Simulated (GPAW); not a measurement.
Records of electronic-structure calculations.

### KF (Pm-3m): one start, several treatments of the self-energy

The structure is cubic, space group Pm-3m (No. 221). Conventional cell: a = 3.259 Å, b = 3.259 Å, c = 3.259 Å, α = 90.00°, β = 90.00°, γ = 90.00°. K has 8 F at 2.82 Å nearest. Nearest to F lie 8 K at 2.82 Å. Farther neighbours and most contacts between anions are not listed.

| Property | Result |
| --- | --- |
| method | DFT, LDA, plane waves, PAW (and 1 further level or step) |
| program | GPAW 26.7.0 |
| settings of one run | cutoff 600 eV, GPAW PAW setups 1.2.1 data release, 4×4×4 k-mesh, nbands 119 |
| cost | 3 runs, 93 s in all on 4 MPI ranks of Arm Neoverse V1, shared host (the runs of this entry) |
| notes | The cell and positions are those that the Materials Project relaxed with its own functionals (PBE, PBE+U or r2SCAN), kept fixed. This is not the form that KF usually takes at ambient conditions. Bands and cutoff are finite, so the gap is not at the basis limit. The miss can reach some tenths of an eV and take either sign; the mesh is an error of its own. The 4×4×4 mesh is coarse for this cell, which bears on the long-range parts of exchange and screening. |
| G0W0, Godby-Needs plasmon pole | 9.608 eV |
| G0W0 with rALDA vertex | 9.803 eV |
| known limits | not at the basis limit; coarse k mesh |

G0W0 with rALDA vertex: +0.194 eV against G0W0, Godby-Needs plasmon pole, at other bands or cutoff, so not like for like. With the rALDA kernel as a vertex the gap is 9.19 eV (in the polarisability), 10.13 eV (in the self-energy) and 9.75 eV (in both), against 9.61 eV without.

[Runs of the session that timed out or met a known fault of the program may be left out.]

[Hosts, paths, dates, database ids (printed as entryN), source tags and the programs' standing remarks are cut or masked in the printed files.]
